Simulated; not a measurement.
# From LDA to G0W0: CdPS3 (C2/m), part 2 of 2

How far does one-shot GW move the LDA gap of CdPS3 (C2/m)?

LDA, then G0W0 on it, plane waves, PAW. Known limits of the many-body steps: finite bands, screening cutoff and k mesh; no spin-orbit coupling in G0W0; d shells not analysed.

So far. Step 2 (Relaxation): The program's warnings for this run: band table not solved further. Step 3 (Bands along the symmetry lines): Over mesh and path the gap is 1.777 eV, from k = (-0.500, 0.500, 0.000) to k = Γ. The least direct gap found is 2.259 eV, at k = Γ.

In doubt: masses and optical values from hybrid runs of this build are listed as unsure (in some of the runs), which bears on the screening that GW takes from such a start.

## 4. The quasiparticle correction

G0W0 replaces the xc potential by a self-energy built once from the orbitals of the start. Levels are corrected in the window of bands that the input names, at points of the mesh.

This step: G0W0 on LDA, plane waves, PAW; PAW set soft_1.

input.yaml

```yaml
crystal:
  lattice:
    - [3.0560551965, -5.2941096503, -0.0068003025]
    - [3.0560551965, 5.2941096503, -0.0068003025]
    - [-1.9866538658, 0.0, 6.4138179339]
  atoms:
    - { symbol: Cd, position: [0.3322660722, 0.6677339278, 0.0] }
    - { symbol: Cd, position: [0.6677339278, 0.3322660722, 0.0] }
    - { symbol: P, position: [0.0566823479, 0.0566823479, 0.1739263278] }
    - { symbol: P, position: [0.9433176521, 0.9433176521, 0.8260736722] }
    - { symbol: S, position: [0.4036490254, 0.085201799, 0.2628025565] }
    - { symbol: S, position: [0.914798201, 0.5963509746, 0.7371974435] }
    - { symbol: S, position: [0.234917457, 0.234917457, 0.7408559568] }
    - { symbol: S, position: [0.765082543, 0.765082543, 0.2591440432] }
    - { symbol: S, position: [0.5963509746, 0.914798201, 0.7371974435] }
    - { symbol: S, position: [0.085201799, 0.4036490254, 0.2628025565] }
kpoints:
  mp_grid: { grid: [4, 4, 2] }
hamiltonian:
  xc: lda
  pseudopotentials: { kind: paw, paw: { folder: soft_1 }, xc_functional: pbe }
scf:
  occupations: { method: fixed }
gw:
  n_empty_bands: 865
  ecut_chi: 150.0
  qp_bands: [v3, c3]
  qp_kpoints: band_edges
  screening: { model: contour_deformation }
```

On the command line:

```bash
> dft run input.yaml --threads 24 --pin off --max-ram 82944MiB --backend cuda --events-out ev --progress --plain --runs-dir out --devices 1 --max-vram 78GiB
```

Numbers of over 12 decimals in the logs are rounded to 6 here.

Log:

```text
GPUs: using 1 of 1 available (devices: 1).
[...]
Crystal: 10 atoms, lattice volume = 207.396 Å³
Basis set: ecut = 420 eV, 4025 PW (Γ)
Bands: 53, of which v1, the nominal top of the filled ones, is band 43 counted from 1 (42 counted from 0)
Symmetry: 4 space group operations
[...]
k-points: 14 of 32
[...]
SCF iter   1: F=—  HF=-22911.362419 eV  |F-HF|=—  |Δ(HF+E_count)|=         —  Δρ=4.82e-2  dr2=7.33e0  ethr=3.10e-3  ⟨swp⟩=6.1  Hψ=3324  notcnv=0  defer=106
[...]
SCF iter   9: F=-22909.104734 eV  HF=-22909.104734 eV  |F-HF|=4.22e-9  |Δ(HF+E_count)|=   1.25e-7  Δρ=2.10e-6  dr2=1.42e-8  ethr=1.16e-10  ⟨swp⟩=15.4  Hψ=3566  notcnv=0
SCF 1 converged in 9 iterations: F = -22909.104734 eV  dr2 = 1.42e-8
[...]
NSCF: frozen V_eff on 14 k-points
[...]
SCF converged after 9 iterations
[...]
4    44      9.4354    -9.3441    -4.3181   -14.2982  0.7883    10.0760    10.0714  root
     4    45      9.5566    -9.7695    -4.3853   -14.8092  0.7692    10.2171    10.2111  root
     4    46      9.9252    -9.0966    -4.3131   -13.9753  0.7732    10.4953    10.4908  root
     5    41      5.6646   -18.4603     2.1165   -15.7119  0.7491     5.0257     5.0327  root
     5    42      6.4354   -19.3989     1.8433   -16.9582  0.7568     5.8332     5.8380  root
     5    43      6.5003   -19.4422     1.9858   -16.8208  0.7547     5.8591     5.8648  root
     5    44      9.1266    -9.2188    -4.0957   -13.9023  0.7925     9.7180     9.7145  root
     5    45      9.4579    -8.1297    -4.1731   -12.8361  0.7836     9.9947     9.9912  root
     5    46      9.8611    -9.6938    -4.4783   -14.8087  0.7653    10.5040    10.4976  root
     6    41      5.6746   -18.4607     1.9803   -15.8723  0.7497     5.0606     5.0666  root
     6    42      5.9091   -19.0706     2.0204   -16.4320  0.7531     5.2850     5.2909  root
     6    43      6.3605   -19.1174     2.0287   -16.4441  0.7535     5.7097     5.7159  root
     6    44      9.2031    -8.9755    -4.3116   -13.9191  0.7769     9.8403     9.8351  root
     6    45      9.4888    -9.3861    -4.3315   -14.3275  0.7783    10.1036    10.0987  root
     6    46      9.7055    -9.5222    -4.3938   -14.5679  0.7822    10.3628    10.3575  root
     7    41      6.1032   -18.5402     1.7900   -16.1565  0.7563     5.5046     5.5095  root
     7    42      6.2298   -19.5083     1.9708   -16.9240  0.7544     5.6109     5.6164  root
     7    43      6.4877   -19.3139     1.9744   -16.7081  0.7549     5.8506     5.8563  root
     7    44      9.2617    -9.0040    -4.1662   -13.7672  0.7892     9.8627     9.8587  root
     7    45      9.3936    -9.2181    -4.3767   -14.2224  0.7780    10.0264    10.0212  root
     7    46      9.6049    -9.3339    -4.3880   -14.3594  0.7713    10.2481    10.2424  root
     8    41      5.8472   -18.6816     1.9765   -16.0875  0.7525     5.2236     5.2296  root
     8    42      6.1703   -19.0940     1.9390   -16.5394  0.7537     5.5492     5.5548  root
     8    43      6.4568   -19.3404     1.9955   -16.7076  0.7544     5.8136     5.8195  root
     8    44      9.2387    -8.6899    -4.2747   -13.5694  0.7800     9.8481     9.8435  root
     8    45      9.5070    -9.2286    -4.2730   -14.1052  0.7820    10.1151    10.1106  root
     8    46      9.5990    -9.3795    -4.3997   -14.4211  0.7789    10.2462    10.2408  root
     9    41      5.7787   -18.3253     1.9007   -15.8156  0.7537     5.1641     5.1698  root
     9    42      6.0432   -19.1100     1.9569   -16.5411  0.7545     5.4256     5.4311  root
     9    43      6.4803   -19.2277     1.9688   -16.6258  0.7547     5.8414     5.8471  root
     9    44      9.3589    -9.1298    -4.2463   -13.9928  0.7853     9.9801     9.9757  root
     9    45      9.3857    -9.3089    -4.3613   -14.3033  0.7781    10.0241    10.0188  root
     9    46      9.5146    -9.4120    -4.4235   -14.4915  0.7730    10.1766    10.1707  root
    10    41      5.7324   -18.6415     1.9962   -16.0304  0.7513     5.1113     5.1174  root
    10    42      6.0992   -19.4146     2.0703   -16.7115  0.7524     5.4603     5.4665  root
    10    43      6.1768   -19.2840     1.9510   -16.7245  0.7545     5.5629     5.5682  root
    10    44      9.2952   -10.2841    -4.3208   -15.2206  0.7792     9.9155     9.9109  root
    10    45      9.6980    -8.5568    -4.2723   -13.4118  0.7825    10.2849    10.2806  root
    10    46      9.8772    -9.3754    -4.4035   -14.3861  0.7708    10.4896    10.4844  root
    11    41      5.7060   -18.4893     1.9887   -15.8791  0.7517     5.0783     5.0845  root
[...]
12    41      5.6698   -18.8900     1.9343   -16.3703  0.7517     5.0790     5.0843  root
    12    42      6.3689   -19.3026     1.8865   -16.8091  0.7555     5.7568     5.7619  root
    12    43      6.6622   -19.6214     1.9363   -17.0546  0.7555     6.0263     6.0317  root
    12    44      8.9996    -8.9242    -4.1257   -13.6434  0.7945     9.5968     9.5931  root
    12    45      9.5447    -8.7085    -4.1070   -13.3380  0.7813    10.0706    10.0672  root
    12    46      9.8260    -9.4390    -4.4296   -14.4953  0.7689    10.4586    10.4527  root
    13    41      5.7761   -18.4961     2.0914   -15.7711  0.7497     5.1358     5.1426  root
    13    42      6.1044   -18.6614     1.7572   -16.3097  0.7575     5.5051     5.5099  root
    13    43      6.2995   -19.2913     2.0906   -16.5480  0.7524     5.6402     5.6467  root
    13    44      9.5446    -9.6185    -4.3619   -14.6344  0.7867    10.2035    10.1986  root
    13    45      9.6633    -9.7596    -4.4400   -14.8490  0.7669    10.3190    10.3127  root
    13    46     10.0227    -9.8442    -4.5331   -15.0249  0.7618    10.6773    10.6703  root
```

It took 22 s on 1 × NVIDIA GB200 (shared by 2 runs) with 24 threads of Arm Neoverse V2, shared host; peak memory 3.6 GiB; 68 s of CPU time.

Numbers from this step:

- bands summed: 908
- RPA ε∞ on this mesh (eigenvalues): 4.986, 7.268, 7.275
- plane waves in the screening matrix: 849
- q-points in the mesh: 32
- G0W0 gap over the corrected points: 3.010 eV
- k of the valence top: -0.5, -0.5, 0
- k of the conduction bottom: 0, 0, 0
- starting gap on the mesh: 1.777 eV
- Z at the valence top: 0.7555
- Z at the conduction bottom: 0.7886
- least direct G0W0 gap over the corrected points: 3.475 eV

Over 13 of 14 irreducible mesh points the G0W0 gap is 3.010 eV, from k = (-0.500, -0.500, 0.000) to k = Γ. The LDA gap of this run on the mesh is 1.777 eV. The two states that bound the G0W0 gap lie that far apart at the start, so the correction of the gap is 3.010 − 1.777 = +1.233 eV. The start of this run differs from the step before in mesh (4×4×4 and 4×4×2).

Labels follow the order of the start: v1 is the top filled band, c1 the lowest empty one; levels that stay degenerate share a row, the window can cut a multiplet, doubted levels are not marked in this list, bands outside the window were not corrected, and the list may be a part of the corrected levels. The levels before and after the correction (eV, zero at the valence-band top of each column):

```csv
,conduction bottom,valence top
Kohn-Sham,1.78,0.00
G0W0,3.01,0.00
```

|  | level | occupation | energy (eV) |
| --- | --- | --- | --- |
| Kohn-Sham | Γ v3 | 2 | -1.059 |
| Kohn-Sham | Γ v2 | 2 | -0.541 |
| Kohn-Sham | Γ v1 | 2 | -0.482 |
| Kohn-Sham | Γ c1 | 0 | 1.777 |
| Kohn-Sham | Γ c2 | 0 | 3.104 |
| Kohn-Sham | Γ c3 | 0 | 3.287 |
| Kohn-Sham | (-0.5 -0.5 0) v3 | 2 | -0.992 |
| Kohn-Sham | (-0.5 -0.5 0) v2 | 2 | -0.293 |
| Kohn-Sham | (-0.5 -0.5 0) v1 | 2 | 0.000 |
| Kohn-Sham | (-0.5 -0.5 0) c1 | 0 | 2.337 |
| Kohn-Sham | (-0.5 -0.5 0) c2 | 0 | 2.883 |
| Kohn-Sham | (-0.5 -0.5 0) c3 | 0 | 3.164 |
| G0W0 | Γ v3 | 2 | -1.078 |
| G0W0 | Γ v2 | 2 | -0.530 |
| G0W0 | Γ v1 | 2 | -0.465 |
| G0W0 | Γ c1 | 0 | 3.010 |
| G0W0 | Γ c2 | 0 | 4.420 |
| G0W0 | Γ c3 | 0 | 4.520 |
| G0W0 | (-0.5 -0.5 0) v3 | 2 | -0.947 |
| G0W0 | (-0.5 -0.5 0) v2 | 2 | -0.270 |
| G0W0 | (-0.5 -0.5 0) v1 | 2 | 0.000 |
| G0W0 | (-0.5 -0.5 0) c1 | 0 | 3.561 |
| G0W0 | (-0.5 -0.5 0) c2 | 0 | 4.036 |
| G0W0 | (-0.5 -0.5 0) c3 | 0 | 4.421 |

The parts of the quasiparticle energy for the two states that bound the G0W0 gap, in eV on the run's own scale (QP = start + Σx + Σc − Vxc, with Σc at the quasiparticle energy):

```csv
edge,k,band,start,Σx,Σc,Vxc,Z,QP
valence top,"(-0.500, -0.500, 0.000)",43,6.662,−19.621,1.936,−17.055,0.755,6.032
conduction bottom,Γ,44,8.440,−10.222,−4.181,−15.004,0.789,9.041
```

## 5. Spin-orbit coupling in LDA

This run has two-component orbitals with spin-orbit coupling.

This step: DFT, LDA with spin-orbit coupling, plane waves, PAW; PAW set soft_1.

Changes to input.yaml since step 4:

```diff
@@ -17,13 +17,22 @@
 kpoints:
-  mp_grid: { grid: [4, 4, 2] }
+  mp_grid: { grid: [4, 4, 4] }
+  band_path:
+    path:
+      - [0.0, 0.0, 0.0]
+      - [-0.5, 0.5, 0.0]
+      - [-0.5, 0.5, 0.5]
+      - [0.0, 0.0, 0.5]
+      - [-0.5, 0.0, 0.5]
+      - [-0.5, 0.0, 0.0]
+    npoints: 1
 hamiltonian:
   xc: lda
-  pseudopotentials: { kind: paw, paw: { folder: soft_1 }, xc_functional: pbe }
+  pseudopotentials: { kind: paw_fr, paw: { folder: soft_1 }, xc_functional: pbe }
 scf:
   occupations: { method: fixed }
-gw:
-  n_empty_bands: 865
-  ecut_chi: 150.0
-  qp_bands: [v3, c3]
-  qp_kpoints: band_edges
-  screening: { model: contour_deformation }
+  n_extra_bands: 14
+magnetization:
+  noncollinear: true
+  spin_orbit: true
+output:
+  eigenvalues: true
```

Log:

```text
[...]
GPUs: using 1 of 1 available (devices: 1).
[...]
non-collinear run that drives no moment, with spin-orbit: no starting moment large enough to seed its density (crystal.atoms[].spin), no starting occupations that ask for one, no magnetisation constraint and no magnetic field, so the semilocal B_xc is pinned to zero
[...]
Crystal: 10 atoms, lattice volume = 207.396 Å³
Basis set: ecut = 420 eV, 4025 PW (Γ)
Bands: 100, of which v1, the nominal top of the filled ones, is band 86 counted from 1 (85 counted from 0)
Symmetry: 4 space group operations + 4 with time reversal
[...]
k-points: 24 of 64
Projection manifold: j_resolved (fully-relativistic pseudo-atomic orbitals)
[...]
SCF iter   1: F=—  HF=-22916.602467 eV  |F-HF|=—  |Δ(HF+E_count)|=         —  Δρ=4.80e-2  dr2=7.35e0  dr2_m=0.00e0 (ungated)  ethr=3.10e-3  |M|=0.00e0 ∫|m|=0.00e0 μB  |m|>n=0.0e0 m-floor=0.0e0 τ_xc=0.0e0  β_m=0.30  ⟨swp⟩=7.2  Hψ=5822  notcnv=0  defer=232
[...]
spin=Noncollinear: Resta preconditioning applied to the charge; magnetization (m_x, m_y, m_z) channels mix plain (no charge-response kernel on spin).
SCF iter   2: F=—  HF=-22915.197887 eV  |F-HF|=—  |Δ(HF+E_count)|=    1.40e0  Δρ=3.00e-2  dr2=2.84e0  dr2_m=0.00e0 (ungated)  ethr=3.10e-3  |M|=0.00e0 ∫|m|=0.00e0 μB  |m|>n=0.0e0 m-floor=0.0e0 τ_xc=0.0e0  β_m=0.52  ⟨swp⟩=3.0  Hψ=2292  notcnv=0  defer=224
[...]
SCF iter   9: F=-22914.345649 eV  HF=-22914.345649 eV  |F-HF|=3.46e-8  |Δ(HF+E_count)|=   6.39e-9  Δρ=3.91e-6  dr2=6.68e-8  dr2_m=0.00e0 (ungated)  ethr=1.16e-10  |M|=0.00e0 ∫|m|=0.00e0 μB  |m|>n=0.0e0 m-floor=0.0e0 τ_xc=0.0e0  ⟨swp⟩=15.5  Hψ=6419  notcnv=0
SCF 1 converged in 9 iterations: F = -22914.345649 eV  dr2 = 6.68e-8
[...]
SCF converged after 9 iterations
Magnetization: |M| = 0.0000 μB,  M = (+0.0000, +0.0000, +0.0000) μB
Absolute magnetization: 0.0000 μB (∫|m|)
  site 0: m = (+0.0000, +0.0000, +0.0000) μB, |m| = 0.0000 μB  (R = 1.10 Å)
  site 1: m = (+0.0000, +0.0000, +0.0000) μB, |m| = 0.0000 μB  (R = 1.10 Å)
  site 2: m = (+0.0000, +0.0000, +0.0000) μB, |m| = 0.0000 μB  (R = 0.84 Å)
  site 3: m = (+0.0000, +0.0000, +0.0000) μB, |m| = 0.0000 μB  (R = 0.84 Å)
  site 4: m = (+0.0000, +0.0000, +0.0000) μB, |m| = 0.0000 μB  (R = 0.84 Å)
  site 5: m = (+0.0000, +0.0000, +0.0000) μB, |m| = 0.0000 μB  (R = 0.84 Å)
  site 6: m = (+0.0000, +0.0000, +0.0000) μB, |m| = 0.0000 μB  (R = 0.84 Å)
  site 7: m = (+0.0000, +0.0000, +0.0000) μB, |m| = 0.0000 μB  (R = 0.84 Å)
  site 8: m = (+0.0000, +0.0000, +0.0000) μB, |m| = 0.0000 μB  (R = 0.84 Å)
  site 9: m = (+0.0000, +0.0000, +0.0000) μB, |m| = 0.0000 μB  (R = 0.84 Å)
Free energy (F): -22914.345649 eV
[...]
Internal energy: -22914.345649 eV  (E = F + TS)
E sigma→0 (E₀):  -22914.345649 eV
Fermi energy:    6.665005 eV
[...]
--- Band table (eV; the first three rows and the last of 24) ---
[...]
```

Wall time 4 s (1 × NVIDIA GB200 (shared by 2 runs) with 24 threads); peak memory 1.2 GiB; 11 s of CPU time.

Numbers from this step:

* gap: 1.776 eV
* valence top at: Y
* conduction bottom at: Γ
* least direct gap: 2.253 eV

Over mesh and listed points the gap is 1.776 eV, from k = (-0.500, 0.500, 0.000) to k = Γ. The least direct gap found is 2.253 eV, at k = Γ. LDA+SOC against LDA: 1.776 − 1.777 = −0.001 eV, with the same mesh, set of files (read in its fully relativistic form for the spin-orbit run) and cutoff, and both edges at the same k points. The spin-orbit run sees mesh and listed points alone, so its gap is an upper bound: the coupling can move an edge off these points, and the change over the zone, its sign included where it is small, is not known.

## 6. The runs together

Each gap is the least one over the points named; times are wall times on shared hosts, not benchmarks. A G0W0 time includes the run's own self-consistent start. Runs with listed points see these and the mesh alone, so an edge that moves elsewhere is missed. Rows marked * are further runs, not shown as steps, whose inputs differ from the G0W0 step on the same start in the columns given; solver thresholds can differ too. Symmetry makes (-0.500, 0.500, 0.000) and (-0.500, -0.500, 0.000) one point.

```
    level   mesh       files, cutoff   bands summed, screening                            points  gap (eV)              valence top  conduction bottom  least direct gap (eV)   time
      LDA  4×4×4  soft_1 PAW, 420 eV                         -                     mesh and path     1.777   (-0.500, 0.500, 0.000)                  Γ                  2.259  3.2 s
  LDA+SOC  4×4×4  soft_1 PAW, 420 eV                         -            mesh and listed points     1.776   (-0.500, 0.500, 0.000)                  Γ                  2.253    4 s
G0W0@LDA*  4×4×2  soft_1 PAW, 420 eV                185, 45 eV  13 of 14 irreducible mesh points     2.983  (-0.500, -0.500, 0.000)                  Γ                  3.466  5.4 s
G0W0@LDA*  4×4×2  soft_1 PAW, 420 eV                445, 90 eV  13 of 14 irreducible mesh points     2.975  (-0.500, -0.500, 0.000)                  Γ                  3.446  7.7 s
 G0W0@LDA  4×4×2  soft_1 PAW, 420 eV               908, 150 eV  13 of 14 irreducible mesh points     3.010  (-0.500, -0.500, 0.000)                  Γ                  3.475   22 s
G0W0@LDA*  2×2×2  soft_1 PAW, 420 eV                445, 90 eV     all 6 irreducible mesh points     2.957  (-0.500, -0.500, 0.000)                  Γ                  3.428  3.4 s
G0W0@LDA*  4×4×2  soft_1 PAW, 420 eV  445, 90 eV, plasmon pole  13 of 14 irreducible mesh points     2.988  (-0.500, -0.500, 0.000)                  Γ                  3.464   11 s
```

## 7. Summary of results

```
LDA gap over mesh and path                         : 1.777 eV, from k = (-0.500, 0.500, 0.000) to k = Γ
G0W0@LDA gap over 13 of 14 irreducible mesh points : 3.010 eV, from k = (-0.500, -0.500, 0.000) to k = Γ
LDA+SOC gap over mesh and listed points            : 1.776 eV
GW settings                                        : 4×4×2 mesh, 865 empty bands, screening to 150 eV, PAW set soft_1 files
known limits                                       : finite bands, screening cutoff and k mesh; no spin-orbit coupling in G0W0; d shells not analysed
```

In words: Over 13 of 14 irreducible mesh points the G0W0 gap is 3.010 eV, from k = (-0.500, -0.500, 0.000) to k = Γ. The LDA gap of this run on the mesh is 1.777 eV. The two states that bound the G0W0 gap lie that far apart at the start, so the correction of the gap is 3.010 − 1.777 = +1.233 eV. The valence state moves by 6.032 − 6.662 = −0.630 eV and the conduction state by 9.041 − 8.440 = +0.601 eV, on the run's own scale; with 185 bands the edge states move by −0.009 and +1.196 eV, so the split between the edges depends on the bands and cutoff. Both edges that LDA shows over mesh and path lie at k points where levels were corrected. Levels at other points were not corrected, so a lower G0W0 gap elsewhere in the zone is not ruled out. From 185 bands and 45 eV to 908 bands and 150 eV the gap moves by 3.010 − 2.983 = +0.027 eV (rung by rung 2.983, 2.975, 3.010 eV); bands and screening cutoff rise together, so their parts are not told apart. The gap turns back along the series (2.983, 2.975, 3.010 eV), so no line is drawn and the limit is not known. With the 2×2×2 mesh in place of the 4×4×2 mesh and all else as in the G0W0@LDA row with 445 bands, the gap differs by 2.957 − 2.975 = −0.018 eV, and that of the start by 1.763 − 1.777 = −0.014 eV. With the plasmon pole model in place of the contour deformation model and all else as in the G0W0@LDA row with 445 bands, the gap differs by 2.988 − 2.975 = +0.013 eV. G0W0 on other starts in this series, not shown as steps and not all at these settings: 3.586 eV on HSE06 (4×4×2, soft_1 PAW, 445 bands, 90 eV) and 3.779 eV on PBE0 (4×4×2, soft_1 PAW, 445 bands, 90 eV). LDA+SOC against LDA: 1.776 − 1.777 = −0.001 eV, with the same mesh, set of files (read in its fully relativistic form for the spin-orbit run) and cutoff, and both edges at the same k points. The spin-orbit run sees mesh and listed points alone, so its gap is an upper bound: the coupling can move an edge off these points, and the change over the zone, its sign included where it is small, is not known. What spin-orbit coupling does to the G0W0 levels was not computed, so no sum with the G0W0 gap is formed. The G0W0 runs are scalar-relativistic. One-shot GW is known to converge slowly in bands for compounds with shallow d shells. The cell holds Cd; the filling of the d shell and its place against the gap were not analysed here. G0W0@LDA runs of this series with other atomic data on the same mesh, not shown as steps, give 2.962 eV (hard PAW, 600 eV, 445 bands, screening to 90 eV; the table's row with the same empty bands and screening cutoff has 2.975 eV); where bands and cutoffs differ too, the part of the files is not isolated.

[Paths, hosts, dates, memory and timing lines, banners, echoed tables and standing remarks are left out of the program output.]

[Logs are printed without paths, hosts, clocks, repeated set-up lines and the standing remarks that a program may print on its own settings, such as how far it seeks lower states.]

[Runs of the session that timed out or met a known fault of the program may be left out.]

[Cells called generated may have been cut or substituted from an entry of the Crystallography Open Database or the Materials Project.]

[Hosts, paths, dates, database ids (printed as entryN), source tags and the programs' standing remarks are cut or masked in the printed files.]

[Where an RPA ε∞ is given, it is that of the G0W0 mesh and is not shown converged in it. Names of k-points follow the symmetry that the program found, which can be lower than the space group named. Band edges on a path are those of the sampled points; other points can move an edge, and change direct to indirect where valleys lie close.]

[Hybrid gaps are those of their k-mesh and are not shown converged in it.]
